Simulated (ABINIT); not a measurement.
# Quasiparticle gap of Ca2Ge (Fm-3m) in ABINIT, part 2 of 2

How does a plane-wave GW calculation on Ca2Ge (Fm-3m) run from the first input to the gap?

ABINIT 10.8.3; LDA and many-body steps on it, plane waves. Known limits of the many-body steps: not at the basis limit; exchange with frozen shells missing; mesh may overstate the screening; no spin-orbit coupling; coarse k mesh.

So far. Step 2 (Ground state): The gap is direct, at (0.500, 0.500, 0.000). Step 3 (Empty states on the mesh, 2×2×2 mesh, 59 bands): On this mesh the gap is 0.548 eV.

### 4. Screening, 2×2×2 mesh, 55 bands, screening to 87.1 eV

The RPA dielectric matrix is built and inverted for each q.

This step: RPA screening on LDA, plane waves, norm-conserving pseudopotentials.

run.abi reads:

```
acell 3*1.0 Angstrom
rprim 
  -0.000000000000 3.593705330000 3.593705330000
  3.593705330000 -0.000000000000 3.593705330000
  3.593705330000 3.593705330000 -0.000000000000
ntypat 2
znucl 20 32
natom 3
typat 1 1 2
xred 
  0.750000000000 0.750000000000 0.750000000000
  0.250000000000 0.250000000000 0.250000000000
  0.000000000000 0.000000000000 0.000000000000
pp_dirpath "pseudos"
pseudos "Ca.upf, Ge.upf"
ecut 35
ngkpt 2 2 2
nshiftk 1
shiftk 0 0 0
kptopt 1
chksymbreak 0
istwfk *1
occopt 1
irdwfk 1
optdriver 3
nband 55
ecuteps 3.2
inclvkb 2
awtr 1
symchi 1
indata_prefix "in"
outdata_prefix "out"
tmpdata_prefix "tmp"
```

Run with:

```
$ OMP_NUM_THREADS=1 mpirun -n 4 abinit run.abi > log
```

Numbers of over 12 decimals in the logs are rounded to 6 here.

The log of the run:

```text
.Version 10.8.3 of ABINIT. v10.8.2 released Aug 2026.

 Symmetries : space group Fm -3 m (#225); Bravais cF (face-center cubic)
[... echo of the input left out ...]
== DATASET  1 ==================================================================
-   mpi_nproc: 4, omp_nthreads: 1 (-1 if OMP is not activated)

--- !DatasetInfo
iteration_state: {dtset: 1, }
dimensions: {natom: 3, nkpt: 3, mband: 55, nsppol: 1, nspinor: 1, nspden: 1, mpw: 6230, }
cutoff_energies: {ecut:  35.0, pawecutdg:  -1.0, }
electrons: {nelect:   3.40000000E+01, charge:   0.00000000E+00, occopt:   1.00000000E+00, tsmear:   1.00000000E-02, }

 SCREENING: Calculation of the susceptibility and dielectric matrices

 Based on a program developped by R.W. Godby, V. Olevano, G. Onida, and L. Reining.
 Incorporated in ABINIT by V. Olevano, G.-M. Rignanese, and M. Torrent.
.Using double precision arithmetic ; gwpc =  8

[... cell and pseudopotentials left out ...]
--------------------------------------------------------------------------------

 ==== K-mesh for the wavefunctions ====
 Number of points in the irreducible wedge :     3
[... list of points left out ...]
 Together with 48 symmetry operations and time-reversal symmetry
 yields     8 points in the full Brillouin Zone.

 ==== Q-mesh for the screening function ====
 Number of points in the irreducible wedge :     3
[... list of points left out ...]
 Together with 48 symmetry operations and time-reversal symmetry
 yields     8 points in the full Brillouin Zone.

 setmesh: FFT mesh size selected  =    36x   36x   36
          total number of points  =        46656

 vcoul_init : cutoff-mode = AUXILIARY_FUNCTION
 q-points for optical limit:   1
     1)      0.000010    0.000020    0.000030

- screening: taking advantage of time-reversal symmetry
- Maximum band index for partially occupied states nbvw = 17
- Remaining bands to be divided among processors   nbcw = 38
- Number of bands treated by each node ~9

 Number of electrons calculated from density =   34.0000; Expected =   34.0000
 average of density, n =  0.054278
 r_s =    1.6384
 omega_plasma =   22.4734 [eV]

 calculating chi0 at frequencies [eV] :
  1    0.000000E+00    0.000000E+00
  2    0.000000E+00    2.247336E+01

--------------------------------------------------------------------------------
  q-point number  1        q = ( 0.000000, 0.000000, 0.000000) [r.l.u.]
--------------------------------------------------------------------------------
[... chi0 elements left out ...]
 For q-point:  0.000010 0.000020 0.000030
  dielectric constant =  63.6396
  dielectric constant without local fields =  84.3788

  Average fulfillment of the sum rule on Im[epsilon] for q-point    1 :     38.70  [%]
[... wings left out ...]
  q-point number  2        q = ( 0.500000, 0.000000, 0.000000) [r.l.u.]
--------------------------------------------------------------------------------
[... chi0 elements left out ...]
  Average fulfillment of the sum rule on Im[epsilon] for q-point    2 :     45.79  [%]

 [... 1 further q-points ...]
```

The job ended after 8.5 s (4 MPI ranks of Arm Neoverse N1, shared host; peak memory 0.67 GiB).

Numbers from this step:

```yaml
eps_infinity_with_local_fields_on_this_mesh_along_the_program_s_q_direction: 63.64
the_same_without_local_fields: 84.38
plasma_frequency: 22.47 eV
plane_waves_in_the_screening_matrix: 169
```

Local fields lower ε∞ by 25 %. On a Γ-centred mesh this coarse the value itself is usually too large, while a short band sum pulls it down.

### 5. Self-energy, 2×2×2 mesh, 55 bands, screening to 87.1 eV

The self-energy is evaluated for the states that the input lists, and the levels follow from it, in one-shot runs by the linearised quasiparticle equation.

This step: G0W0 on LDA, plane waves, norm-conserving pseudopotentials.

run.abi: that of step 4 with these lines changed.

```diff
@@ -24,8 +24,17 @@
 irdwfk 1
-optdriver 3
+optdriver 4
 nband 55
+gwcalctyp 0
+ecutsigx 35
+symsigma 1
+nkptgw 2
+kptgw 
+  0.5000000000 0.5000000000 0.0000000000
+  0.0000000000 0.0000000000 0.0000000000
+bdgw 
+  16 19
+  15 20
 ecuteps 3.2
-inclvkb 2
-awtr 1
-symchi 1
+irdscr 1
+ppmodel 1
 indata_prefix "in"
```

The log of the run:

```text
.Version 10.8.3 of ABINIT. v10.8.2 released Aug 2026.

 Symmetries : space group Fm -3 m (#225); Bravais cF (face-center cubic)
[... echo of the input left out ...]
== DATASET  1 ==================================================================
-   mpi_nproc: 4, omp_nthreads: 1 (-1 if OMP is not activated)

--- !DatasetInfo
iteration_state: {dtset: 1, }
dimensions: {natom: 3, nkpt: 3, mband: 55, nsppol: 1, nspinor: 1, nspden: 1, mpw: 6230, }
cutoff_energies: {ecut:  35.0, pawecutdg:  -1.0, }
electrons: {nelect:   3.40000000E+01, charge:   0.00000000E+00, occopt:   1.00000000E+00, tsmear:   1.00000000E-02, }

 SIGMA: Calculation of the GW corrections

 Based on a program developped by R.W. Godby, V. Olevano, G. Onida, and L. Reining.
 Incorporated in ABINIT by V. Olevano, G.-M. Rignanese, and M. Torrent.
.Using double precision arithmetic ; gwpc =  8

[... cell and pseudopotentials left out ...]
--------------------------------------------------------------------------------

 ==== K-mesh for the wavefunctions ====
 Number of points in the irreducible wedge :     3
[... list of points left out ...]
 Together with 48 symmetry operations and time-reversal symmetry
 yields     8 points in the full Brillouin Zone.

 ==== Q-mesh for screening function ====
 Number of points in the irreducible wedge :     3
[... list of points left out ...]
 Together with 48 symmetry operations and time-reversal symmetry
 yields     8 points in the full Brillouin Zone.

 vcoul_init : cutoff-mode = AUXILIARY_FUNCTION
 q-points for optical limit:   1
     1)      0.000010    0.000020    0.000030
 setmesh: FFT mesh size selected  =    54x   54x   54
          total number of points  =       157464

 Number of electrons calculated from density =   34.0000; Expected =   34.0000
 average of density, n =  0.054278
 r_s =    1.6384
 omega_plasma =   22.4734 [eV]

 === KS Band Gaps ===
  >>>> For spin  1
   Minimum direct gap =   0.5482 [eV], located at k-point      :   0.5000  0.5000  0.0000
   Fundamental gap    =   0.5482 [eV], Top of valence bands at :   0.5000  0.5000  0.0000
                                       Bottom of conduction at :   0.5000  0.5000  0.0000
 SIGMA fundamental parameters:
 PLASMON POLE MODEL  1
 number of plane-waves for SigmaX                 6183
 number of plane-waves for SigmaC and W            169
 number of plane-waves for wavefunctions          6183
 number of bands                                    55
 number of independent spin polarizations            1
 number of spinorial components                      1
 number of k-points in IBZ                           3
 number of q-points in IBZ                           3
 number of symmetry operations                      48
 number of k-points in BZ                            8
 number of q-points in BZ                            8
 number of frequencies for dSigma/dE                 9
 frequency step for dSigma/dE [eV]                0.25
 number of omega for Sigma on real axis              0
 max omega for Sigma on real axis  [eV]           0.00
 zcut for avoiding poles [eV]                     0.10

 EPSILON^-1 parameters (SCR file):
 dimension of the eps^-1 matrix on file            169
 dimension of the eps^-1 matrix used               169
 number of plane-waves for wavefunctions          6183
 number of bands                                    55
 number of q-points in IBZ                           3
 number of frequencies                               2
 number of real frequencies                          1
 number of imag frequencies                          1

 matrix elements of self-energy operator (all in [eV])

 Perturbative Calculation

--- !SelfEnergy_ee
iteration_state: {dtset: 1, }
kpoint     : [   0.500,    0.500,    0.000, ]
spin       : 1
KS_gap     :    0.548
QP_gap     :    1.139
Delta_QP_KS:    0.591
data: !SigmaeeData |
     Band     E0 <VxcDFT>   SigX SigC(E0)      Z dSigC/dE  Sig(E)    E-E0       E
       16   3.440 -10.703 -12.366   1.777   0.773  -0.294 -10.615   0.088   3.528
       17   3.440 -10.703 -12.366   1.777   0.773  -0.294 -10.615   0.088   3.528
       18   3.988  -8.170  -3.892  -3.413   0.785  -0.273  -7.490   0.679   4.667
       19   5.084 -10.729  -5.225  -3.867   0.776  -0.289  -9.459   1.270   6.353

--- !SelfEnergy_ee
iteration_state: {dtset: 1, }
kpoint     : [   0.000,    0.000,    0.000, ]
spin       : 1
KS_gap     :    1.561
QP_gap     :    1.852
Delta_QP_KS:    0.291
data: !SigmaeeData |
     Band     E0 <VxcDFT>   SigX SigC(E0)      Z dSigC/dE  Sig(E)    E-E0       E
       15   3.044 -10.949 -11.991   1.525   0.771  -0.298 -10.577   0.372   3.416
       16   3.044 -10.949 -11.991   1.525   0.771  -0.298 -10.577   0.372   3.416
       17   3.044 -10.949 -11.991   1.525   0.771  -0.298 -10.577   0.372   3.416
       18   4.606  -9.138  -4.890  -3.404   0.785  -0.273  -8.475   0.663   5.269
       19   5.251 -11.827  -5.754  -4.051   0.771  -0.297 -10.269   1.558   6.810
       20   5.251 -11.827  -5.754  -4.051   0.771  -0.297 -10.269   1.558   6.810

== END DATASET(S) ==============================================================
================================================================================

 -outvars: echo values of variables after computation  --------
           etotal      0.0000000000E+00
            nband          55
             nkpt           3
          spgroup         225
 [... the other variables as echoed above ...]

 Calculation completed.
```

Run time: 6.5 s. Hardware: 4 MPI ranks; peak memory 0.75 GiB.

This step gave:

| Property | Result |
| --- | --- |
| G0W0 gap on the points computed | 1.139 eV |
| starting gap on the mesh | 0.5483 eV |
| k of the valence top | 0.5, 0.5, 0 |
| k of the conduction bottom | 0.5, 0.5, 0 |
| Z at the valence top | 0.773 |
| Z at the conduction bottom | 0.785 |
| least direct G0W0 gap on the computed points | 1.139 eV |

The gap on the mesh goes from 0.55 eV to 1.14 eV, a correction of +0.59 eV.

Limits: finite bands, cutoff and mesh; exchange with frozen shells missing; no spin-orbit coupling; coarse k mesh. v1 is the top filled band, c1 the lowest empty one. The levels before and after the correction (eV, zero at the valence-band top of each column):

|  | conduction bottom | valence top |
| --- | --- | --- |
| Kohn-Sham | 0.55 | 0.00 |
| G0W0 | 1.14 | 0.00 |

|  | level | energy (eV) |
| --- | --- | --- |
| Kohn-Sham | (0.5 0.5 0) v2-v1 | 0.000 |
| Kohn-Sham | (0.5 0.5 0) c1 | 0.548 |
| Kohn-Sham | (0.5 0.5 0) c2 | 1.644 |
| G0W0 | (0.5 0.5 0) v2-v1 | 0.000 |
| G0W0 | (0.5 0.5 0) c1 | 1.139 |
| G0W0 | (0.5 0.5 0) c2 | 2.825 |

### 6. Where the time went

Times are wall times on 4 MPI ranks of Arm Neoverse N1, shared host, good to a factor of about two.

| step | time | share | memory (GiB) |
| --- | --- | --- | --- |
| ground state | 58 s | 58 % | 0.4 |
| empty states on the mesh | 27 s | 27 % | 0.3 |
| screening | 8.5 s | 8 % | 0.67 |
| self-energy | 6.5 s | 7 % | 0.75 |

### 7. Summary of results

```
LDA gap              : 0.55 eV, direct
G0W0 gap on the mesh : 1.14 eV
GW settings          : 2×2×2 mesh, 55 bands, screening to 87.1 eV, Godby-Needs plasmon pole
known limits         : not at the basis limit; exchange with frozen shells missing; mesh may overstate the screening; no spin-orbit coupling; coarse k mesh
```

What this shows: G0W0 moves the gap on the mesh from 0.55 eV to 1.14 eV (+0.59 eV), with Z of 0.77 and 0.79 at the edges. Local fields lower the RPA ε∞ on this mesh from 84.38 to 63.64; a Γ-centred mesh this coarse tends to raise both, most where the direct gap is narrow, while a short band sum lowers them. Only 2 of the mesh's irreducible points were corrected, so a valley elsewhere could overtake. The dearest step here is «ground state». Bands and cutoff are finite, so the gap is not at the basis limit. The miss can reach some tenths of an eV and take either sign; the mesh is an error of its own. In the G0W0 run levels were corrected at 2 k points alone, so a gap called «on the mesh» is the least over those, and an edge elsewhere would be missed. The 2×2×2 mesh is coarse for this cell, which bears on the long-range parts of exchange and screening. The norm-conserving file of at least one element keeps a d shell over frozen s and p shells of the same row. Exchange with those shells is missing from the self-energy, an error of 0.3 to 0.9 eV in cases checked, whose sign depends on which edge lies on those atoms. The RPA ε∞ on this mesh reaches over 25; with a narrow direct gap a coarse mesh can overstate it, and the correction is then too small. The many-body steps are scalar-relativistic: spin-orbit coupling is not in them.

[Paths, hosts, dates, memory and timing lines, banners, echoed tables and standing remarks are left out of the program output.]

[Logs are printed without paths, hosts, clocks, repeated set-up lines and the standing remarks that a program may print on its own settings, such as how far it seeks lower states.]

[Runs of the session that timed out or met a known fault of the program may be left out.]

[Hosts, paths, dates, database ids (printed as entryN), source tags and the programs' standing remarks are cut or masked in the printed files.]

[G0W0 gaps are taken among the corrected bands and points alone; a level outside them can change the order at an edge.]

[Where the unnamed code stands beside ABINIT at settings called matched, ABINIT's density can come from a denser mesh and the files from another edition; pairs whose starting gaps differed by over 0.03 eV were left out, so agreement reads better than it is.]
